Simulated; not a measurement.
## V_C (site 2) (−1) in a 108-atom cell of SiC (P6_3mc)

Wanted: the geometry of V_C (site 2) at charge −1 in SiC (P6_3mc), and the states that it brings. We take a cell of 108 host atoms with 1 C taken out.

Program: an electronic-structure code. Level of theory: plane-wave PAW DFT, r2SCAN and HSE06; relaxation and single points of a defect supercell at fixed charge in a uniform background. Results are calculated unless marked as measured.

Report form: the programs' logs are mostly left out.

In doubt: a hybrid run on one k-point (steps 3, 4), which bears on gaps, levels and energies.

### 1. The structure

The cell holds 107 atoms: 54 Si and 53 C. Cell: a = 9.236 Å, b = 9.236 Å, c = 15.108 Å, α = 90.0°, β = 90.0°, γ = 120.0°. It derives from SiC (space group P6_3mc). Nearest the centre at fractional (0.667, 0.667, 0.374): Si62 at 1.88 Å, Si98 at 1.88 Å, Si50 at 1.88 Å, Si101 at 1.89 Å, C70 at 3.08 Å, C105 at 3.08 Å, C58 at 3.08 Å, C80 at 3.08 Å. The cell carries charge −1.

Screening for the image-charge correction: ε∞ = (7.09, 7.09, 7.35), ε0 = (10.43, 10.43, 10.95), computed on the host (DFPT, PBEsol, on the r2SCAN cell), and a cell off the functional's own equilibrium shifts the ionic part.

The cell's shortest repeat is 9.2 Å.

The run is spin-polarised, with the moment locked to 1 μB.

### 2. Geometry, r2SCAN

Random displacements of about 0.05 Å break the site symmetry at the start, so that the relaxation can reach a distorted minimum if there is one. Forces are taken at one point at (¼, ¼, ¼). The cell holds 1 electron more than the neutral one, with a uniform background that keeps it neutral on the whole. The electron count is odd, so at least one spin is unpaired; this run locks the moment at 1 μB.

qm1_M1.relax/input.yaml

```yaml
crystal:
  lattice:
    - [3.07866498, 0.0, 0.0]
    - [-1.53933249, 2.66620208, 0.0]
    - [0.0, 0.0, 15.1078644]
  atoms:
    - { symbol: Si, position: [0.333333, 0.666667, 0.832985] }
    - { symbol: Si, position: [0.666667, 0.333333, 0.332985] }
    - { symbol: Si, position: [0.666667, 0.333333, 0.666501] }
    - { symbol: Si, position: [0.333333, 0.666667, 0.166501] }
    - { symbol: Si, position: [0.0, 0.0, 0.499722] }
    - { symbol: Si, position: [0.0, 0.0, 0.999722] }
    - { symbol: C, position: [0.0, 0.0, 0.874367] }
    - { symbol: C, position: [0.0, 0.0, 0.374367] }
    - { symbol: C, position: [0.333333, 0.666667, 0.707997] }
    - { symbol: C, position: [0.666667, 0.333333, 0.207997] }
    - { symbol: C, position: [0.666667, 0.333333, 0.541528] }
    - { symbol: C, position: [0.333333, 0.666667, 0.041528] }
  supercell: [3, 3, 1]
  defects: [{ vacancy: 103 }]
total_charge: -1
basis:
  ecutwfc: 500
  xc_grid: 2
hamiltonian:
  xc: r2scan
  pseudopotentials: { kind: paw, paw: { folder: soft_1 } }
kpoints:
  mp_grid: { grid: [1, 1, 1], shift: [0.25, 0.25, 0.25] }
magnetization:
  spin_polarized: true
  initial_magnetization: 1
  spin_locking: { lock_magnetization: hard }
scf:
  occupations: { method: fixed }
  max_iter: 60
output:
  forces: true
  charged_corrections:
    epsilon: [7.09, 7.09, 7.35]
    static_epsilon: [10.43, 10.43, 10.95]
    defect_position: [0.666667, 0.666667, 0.374367]
relax:
  f_tol: 0.02
  max_steps: 60
  random_displacement: { amplitude: 0.05, seed: 7413 }
checkpoint:
  write: "../qm1_M1.relax.run"
  compress: false
  write_wavefunctions: true
  write_every: 100000
```

The run is started by

```bash
> dft run input.yaml --threads 4 --pin off --max-ram 14131MiB --backend cpu --events-out ev --progress --plain --runs-dir out
```

Elapsed: 26 min, on 4 threads of Arm Neoverse V1, shared host; peak memory 5.2 GiB.

Step by step:

| step | energy less that of the first step (eV) | largest force component (eV/Å) |
| --- | --- | --- |
| 1 | 0.0000 | 2.2177 |
| 2 | -2.6640 | 1.1508 |
| 3 | -3.3651 | 1.1278 |
| 4 | -3.5664 | 0.6249 |
| 5 | -3.6557 | 0.3590 |
| 6 | -3.5709 | 0.7064 |
| 7 | -3.6832 | 0.2722 |
| 8 | -3.7035 | 0.3697 |
| 9 | -3.7460 | 0.4610 |
| 10 | -3.7911 | 0.2803 |
| 11 | -3.7941 | 0.5374 |
| 12 | -3.8227 | 0.0810 |
| 13 | -3.8256 | 0.0538 |
| 14 | -3.8273 | 0.0641 |
| 15 | -3.8287 | 0.0548 |
| 16 | -3.8306 | 0.0482 |
| 17 | -3.8321 | 0.0514 |
| 18 | -3.8322 | 0.0415 |
| 19 | -3.8325 | 0.0285 |
| 20 | -3.8326 | 0.0111 |

Relaxation step 6 was tried and not accepted.

The atoms that moved most (Å, from the sites as typed, ahead of the random displacement, the mean shift of all atoms taken out):

| atom | dx | dy | dz | length |
| --- | --- | --- | --- | --- |
| Si62 | 0.133 | -0.208 | -0.055 | 0.253 |
| Si50 | -0.205 | 0.115 | -0.033 | 0.237 |
| Si98 | -0.128 | 0.046 | 0.109 | 0.175 |
| Si101 | 0.105 | 0.046 | -0.053 | 0.126 |
| C92 | -0.085 | 0.069 | -0.014 | 0.111 |
| C106 | 0.061 | 0.042 | 0.056 | 0.093 |
| C56 | -0.072 | -0.035 | 0.005 | 0.080 |
| Si86 | -0.059 | 0.029 | 0.007 | 0.066 |

The largest force component ends at 0.0111 eV/Å, within the tolerance of 0.02 eV/Å. The energy fell by 3.83 eV, counted from the randomly displaced start.

The atoms nearest to the centre after the run:

| atom | distance (Å) |
| --- | --- |
| Si62 | 1.705 |
| Si98 | 1.767 |
| Si50 | 1.803 |
| Si101 | 1.843 |
| C92 | 2.978 |
| C80 | 3.017 |
| C105 | 3.029 |
| C32 | 3.034 |
| C71 | 3.050 |
| C59 | 3.076 |
| C68 | 3.087 |

### 3. Relaxation, HSE06

A change of functional changes the forces, most of all where a carrier localises, so the structure is relaxed again under HSE06.

qm1_M1.hrelax/input.yaml

```yaml
crystal:
  checkpoint: "../qm1_M1.relax.run"
  host: checkpoint
total_charge: -1
basis:
  ecutwfc: 420
  xc_grid: 2
hamiltonian:
  xc: hse06
  pseudopotentials: { kind: paw, paw: { folder: soft_1 } }
kpoints:
  mp_grid: { grid: [1, 1, 1], shift: [0.25, 0.25, 0.25] }
magnetization:
  spin_polarized: true
  initial_magnetization: 1
  spin_locking: { lock_magnetization: hard }
scf:
  occupations: { method: fixed }
  max_iter: 60
output:
  forces: true
  charged_corrections:
    epsilon: [7.09, 7.09, 7.35]
    static_epsilon: [10.43, 10.43, 10.95]
    defect_position: [0.666667, 0.666667, 0.374367]
relax:
  f_tol: 0.03
  max_steps: 40
  escape_saddle: false
checkpoint:
  write: "../qm1_M1.hrelax.run"
  compress: false
  write_wavefunctions: true
  write_every: 100000
```

Wall time 47 min (4 threads); peak memory 5.9 GiB; 3.1 h of CPU time.

Step by step:

| step | energy less that of the first step (eV) | largest force component (eV/Å) |
| --- | --- | --- |
| 1 | 0.0000 | 0.0781 |
| 2 | -0.0009 | 0.0394 |
| 3 | -0.0013 | 0.0111 |

The largest force component ends at 0.0111 eV/Å, within the tolerance of 0.03 eV/Å. The energy fell by 0.00 eV.

Neighbours of the ideal centre at the end:

| atom | distance (Å) |
| --- | --- |
| Si62 | 1.706 |
| Si98 | 1.770 |
| Si50 | 1.807 |
| Si101 | 1.847 |
| C92 | 2.974 |
| C80 | 3.010 |
| C105 | 3.030 |
| C32 | 3.034 |
| C71 | 3.051 |
| C59 | 3.074 |
| C68 | 3.089 |

### 4. Levels and charges at this geometry

This run also reports how far each state near the gap is spread, and the spin density at the nuclei.

qm1_M1.hybq/input.yaml

```yaml
crystal:
  checkpoint: "../qm1_M1.hrelax.run"
  host: checkpoint
total_charge: -1
basis:
  ecutwfc: 420
  xc_grid: 2
hamiltonian:
  xc: hse06
  pseudopotentials: { kind: paw, paw: { folder: soft_1 } }
kpoints:
  mp_grid: { grid: [1, 1, 1], shift: [0.25, 0.25, 0.25] }
magnetization:
  spin_polarized: true
  initial_magnetization: 1
  spin_locking: { lock_magnetization: hard }
scf:
  occupations: { method: fixed }
  max_iter: 60
output:
  forces: true
  charged_corrections:
    epsilon: [7.09, 7.09, 7.35]
    static_epsilon: [10.43, 10.43, 10.95]
    defect_position: [0.666667, 0.666667, 0.374367]
  eigenvalues: true
  eigenstates: { localisation: true }
  populations: true
  efg: {}
  write_density: true
  write_potential: true
  volumetric_format: npy
checkpoint:
  read: "../qm1_M1.hrelax.run"
  write: "../qm1_M1.hybq.run"
  compress: false
  write_wavefunctions: false
  write_every: 100000
```

Wall time 13 min (4 threads); peak memory 5.5 GiB.

From eigenstates.tsv, first k-point; energies on the run's zero. The participation number counts the atoms that a state is spread over, of 107; bands count from 0.

| spin | band | energy (eV) | occupation | participation | largest share on | share |
| --- | --- | --- | --- | --- | --- | --- |
| down | 208 | 8.072 | 1.00 | 70.7 | C59 | 0.03 |
| down | 209 | 8.217 | 1.00 | 73.1 | C107 | 0.03 |
| down | 210 | 8.313 | 1.00 | 72.6 | C44 | 0.02 |
| down | 211 | 8.371 | 1.00 | 68.3 | C8 | 0.03 |
| down | 212 | 8.477 | 1.00 | 78.6 | C20 | 0.02 |
| down | 213 | 10.308 | 1.00 | 12.4 | Si50 | 0.15 |
| down | 214 | 11.828 | 0.00 | 25.6 | Si98 | 0.11 |
| down | 215 | 12.156 | 0.00 | 47.7 | Si62 | 0.07 |
| down | 216 | 12.267 | 0.00 | 56.9 | Si62 | 0.06 |
| down | 217 | 12.482 | 0.00 | 76.2 | Si101 | 0.04 |
| down | 218 | 12.569 | 0.00 | 96.1 | Si101 | 0.02 |
| up | 209 | 8.202 | 1.00 | 73.2 | C107 | 0.03 |
| up | 210 | 8.302 | 1.00 | 72.6 | C44 | 0.02 |
| up | 211 | 8.354 | 1.00 | 68.3 | C56 | 0.03 |
| up | 212 | 8.465 | 1.00 | 78.0 | C20 | 0.02 |
| up | 213 | 10.158 | 1.00 | 12.3 | Si50 | 0.17 |
| up | 214 | 10.739 | 1.00 | 12.4 | Si101 | 0.18 |
| up | 215 | 12.033 | 0.00 | 28.6 | Si62 | 0.10 |
| up | 216 | 12.212 | 0.00 | 97.1 | Si50 | 0.02 |
| up | 217 | 12.390 | 0.00 | 68.4 | Si101 | 0.04 |
| up | 218 | 12.530 | 0.00 | 96.2 | Si40 | 0.02 |
| up | 219 | 12.671 | 0.00 | 73.6 | Si62 | 0.04 |

Under HSE06 at one point at (¼, ¼, ¼), the highest filled state is spin up, spread over 12 of 107 atoms, and the lowest empty one, 1.09 eV above it, is spin down, spread over 26 of 107 atoms.

Löwdin populations of the atoms near the centre, and their excess over far atoms of the same element, which can also hold differences between inequivalent host sites (the log counts sites from 0):

| atom | distance from the centre (Å) | electrons | excess |
| --- | --- | --- | --- |
| Si62 | 1.71 | 3.281 | 0.307 |
| Si98 | 1.77 | 3.348 | 0.374 |
| Si50 | 1.81 | 3.329 | 0.355 |
| Si101 | 1.85 | 3.408 | 0.434 |
| C92 | 2.97 | 4.912 | -0.047 |
| C80 | 3.01 | 4.925 | -0.034 |
| C105 | 3.03 | 4.925 | -0.034 |
| C32 | 3.03 | 4.935 | -0.024 |

The largest moments in the atoms' spheres: Si101 0.06, Si98 0.04, C105 0.04, C59 0.03, Si62 0.02, C80 0.01 μB.

Contact couplings A = (2/3) μ0 ge μB gN μN ρs / (2S h), for each element's most abundant magnetic isotope:

| atom | isotope | distance from the centre (Å) | contact spin density (e/Å³) | A (MHz) |
| --- | --- | --- | --- | --- |
| Si101 | 29Si | 1.85 | 2.22 | -292.9 |
| Si98 | 29Si | 1.77 | 1.58 | -207.8 |
| Si50 | 29Si | 1.81 | 0.600 | -79.0 |
| Si62 | 29Si | 1.71 | 0.410 | -54.0 |
| C105 | 13C | 3.03 | 0.281 | 46.8 |
| Si2 | 29Si | 4.73 | 0.240 | -31.7 |
| C80 | 13C | 3.01 | 0.182 | 30.4 |
| C59 | 13C | 3.07 | 0.170 | 28.3 |
| Si28 | 29Si | 4.70 | 0.177 | -23.3 |
| C8 | 13C | 3.12 | 0.117 | 19.4 |

Spin density in the ac plane at fractional y = 0.667, through the centre, with atoms of Si and C within 0.45 Å of it.

Values in units of 1e-2 e/Å³, 13 rows by 16 columns, each cell a mean:
```
 0.0  0.0  0.0  0.0  0.0  0.0  0.0  0.0  0.0  0.0  0.0  0.0  0.0  0.0  0.0  0.0
 0.0  0.0  0.0  0.0  0.0  0.0  0.0  0.0  0.0  0.0  0.0  0.0  0.0  0.0  0.0  0.0
 0.0  0.0  0.0  0.0  0.0  0.0  0.0  0.0  0.0  0.0  0.0  0.0  0.0  0.0  0.0  0.0
 0.0  0.0  0.0  0.0  0.0  0.0  0.0  0.0  0.0  0.0  0.0  0.0  0.0  0.0  0.0  0.0
 0.0  0.0  0.0  0.0  0.0  0.0  0.0  0.0  0.0  0.1  0.2  0.2  0.1  0.0  0.0  0.0
 0.0  0.0  0.0  0.0  0.0  0.0  0.0  0.0  0.0  0.5  1.2  1.0  0.2  0.0  0.0  0.0
 0.0  0.0  0.0  0.0  0.0  0.0  0.0  0.0  0.2  1.7  2.9  2.4  1.3  0.2  0.0  0.0
-0.1 -0.1  0.0  0.0  0.0  0.0  0.0  0.1  0.7  2.7  4.9  3.5  0.8 -0.1  0.0 -0.1
-0.1 -0.1 -0.1  0.0  0.0  0.3  0.3 -0.1 -0.4  0.3  1.2  1.7  1.6  0.5  0.0 -0.4
 0.0  0.0  0.0  0.0  0.0  0.0  0.0  0.1  0.0  0.3  0.8  0.8  0.3  0.1  0.1  0.0
 0.0  0.0  0.0  0.0  0.0  0.0  0.1  0.1  0.0  0.0  0.0  0.0  0.1  0.1  0.1  0.1
 0.0  0.0  0.0  0.0  0.0  0.1  0.1  0.1  0.0  0.0  0.0  0.0  0.0  0.0  0.1  0.1
 0.0  0.0  0.0  0.0  0.0  0.0  0.0  0.0  0.0  0.0  0.0  0.0  0.0  0.0  0.0  0.0
```
Columns run along a (9.2 Å), rows up along c (15.1 Å). Atoms in or near the plane, at fractional coordinates: Si at (0.00, 0.50), Si at (0.00, 0.00), C at (0.00, 0.87), C at (0.00, 0.38), Si at (0.34, 0.50), Si at (0.33, 0.00), C at (0.33, 0.87), C at (0.33, 0.37), Si at (0.68, 0.50), Si at (0.67, 0.00), C at (0.67, 0.87).

Electrostatic potential energy in the ac plane at fractional y = 0.667, through the centre, with atoms of Si and C within 0.45 Å of it. With pseudopotentials it is smooth inside the atoms' cores, unlike the true potential.

Ten even steps from '0' (-26 eV) to '9' (13 eV), each cell a mean:
```
21589861112799841213899731
57899987557999986568999986
01788883003888871005888850
13776774115776773126766762
99876789999877789999877899
99999999999999999999999999
99988899999988899999888899
99876689999876789999866789
99877789999877789999877899
99999999999999999999999999
46899987547899987557899875
41488861330689851321688721
21589962111699961212799731
57899997557999998778999986
02898883004888899999988840
14776774115753479998767862
99876789999853479999878999
99999999999988899999999999
99988899999988899999888999
99876789999866789998766899
99877789999877889998877899
99999999999999999999999999
46889986447899985457899875
40488851331688831412788722
```
Columns run along a (9.2 Å; values clipped at the 3rd and 97th percentile), rows up along c (15.1 Å). Atoms in or near the plane, at fractional coordinates: Si at (0.00, 0.50), Si at (0.00, 0.00), C at (0.00, 0.87), C at (0.00, 0.38), Si at (0.34, 0.50), Si at (0.33, 0.00), C at (0.33, 0.87), C at (0.33, 0.37), Si at (0.68, 0.50), Si at (0.67, 0.00), C at (0.67, 0.87).

Valence density in the ac plane at fractional y = 0.667, through the centre, with atoms of Si and C within 0.45 Å of it. It is the smooth field of the valence electrons, not physical close to the nuclei.

Ten even steps from '_' (0.1 e/Å³) to '@' (1.6 e/Å³), each cell a mean:
```
........____............____..............____......
++==..______..--++++--..______..==++==::______..::++
@@%%==..__..--##@@@@**::..__..==%%@@@@++::....::++@@
%%##==::....--**%%%%**--....::==##%%%%++::....::++%%
....................................................
______......____________....______________....______
____..::----..________..----::..________::----::____
____..--==--..________::--==--..______..::====::..__
______......____________......__________........____
________....____________....______________....______
......::::::::..........::::::............::::::....
__..::::::::::..____..::::::::::..____..::::::::::..
........____............____..............____......
**--..______..--++++--..________........______..::++
@@##--..__..--##@@@@**::..__________________..::**@@
%%**--::..::--**%%%%**--::..::::..______......::++##
..................................____________......
______......____________......____________....______
____..::----..________..----::..________::----..____
____..--==--..________::====--..______..::====::____
______......__________....::..__________........____
________....____________....______________....______
......::::::............::::::..........::::::::....
__..::::::::::..____::::::::::::..__..::::::::::::__
```
Columns run along a (9.2 Å), rows up along c (15.1 Å). Atoms in or near the plane, at fractional coordinates: Si at (0.00, 0.50), Si at (0.00, 0.00), C at (0.00, 0.87), C at (0.00, 0.38), Si at (0.34, 0.50), Si at (0.33, 0.00), C at (0.33, 0.87), C at (0.33, 0.37), Si at (0.68, 0.50), Si at (0.67, 0.00), C at (0.67, 0.87).

### 5. What came out

```
charge                                                                 : −1
total moment                                                           : 1.00 μB, locked in the input
energy gained in the first finished relaxation of this state as set up : 3.83 eV, from the randomly displaced start
largest displacement from the ideal sites (HSE06)                      : 0.25 Å, counted against the far atoms
atoms nearest to the centre (HSE06)                                    : Si 1.71, Si 1.77, Si 1.81, Si 1.85, C 2.97, C 3.01, C 3.03, C 3.03, C 3.05 Å
highest filled state at the first k-point                              : spin up, spread over 12 of 107 atoms
lowest empty state at the first k-point                                : 1.09 eV above it, spin down, spread over 26 of 107 atoms
largest moment in an atom's sphere                                     : 0.06 μB on Si101, 1.8 Å from the centre
largest contact hyperfine coupling                                     : -293 MHz (29Si, Si101)
```

In words: At charge −1 the cell relaxes by 3.83 eV from its start (a figure that depends in part on that start) in its first finished relaxation; after the last one (HSE06) atoms stand up to 0.25 Å from the ideal sites; at the first k-point the highest filled state is spread over 12 of 107 atoms and the lowest empty one lies 1.09 eV above it. The energy fell by 3.833 eV from the randomly displaced start; against the sites as typed, Si62 ends farthest off, by 0.25 Å, once the mean shift is taken out. Under HSE06, first to last step the energy falls by 0.001 eV; the largest move, 0.007 Å, is that of C80. What this leaves open: one k-point off the zone centre stands for the whole zone.

[Logs are printed without paths, hosts, clocks, repeated set-up lines and the standing remarks that a program may print on its own settings, such as how far it seeks lower states.]

[Hosts, paths, dates, database ids (printed as entryN), source tags and the programs' standing remarks are cut or masked in the printed files.]

[A defect's name tells the site on which it was built; relaxed atoms can leave that site.]

[For some hosts the program warned that the k-mesh of the response run may be too coarse for force constants and the static dielectric constant; such warnings are not shown here.]
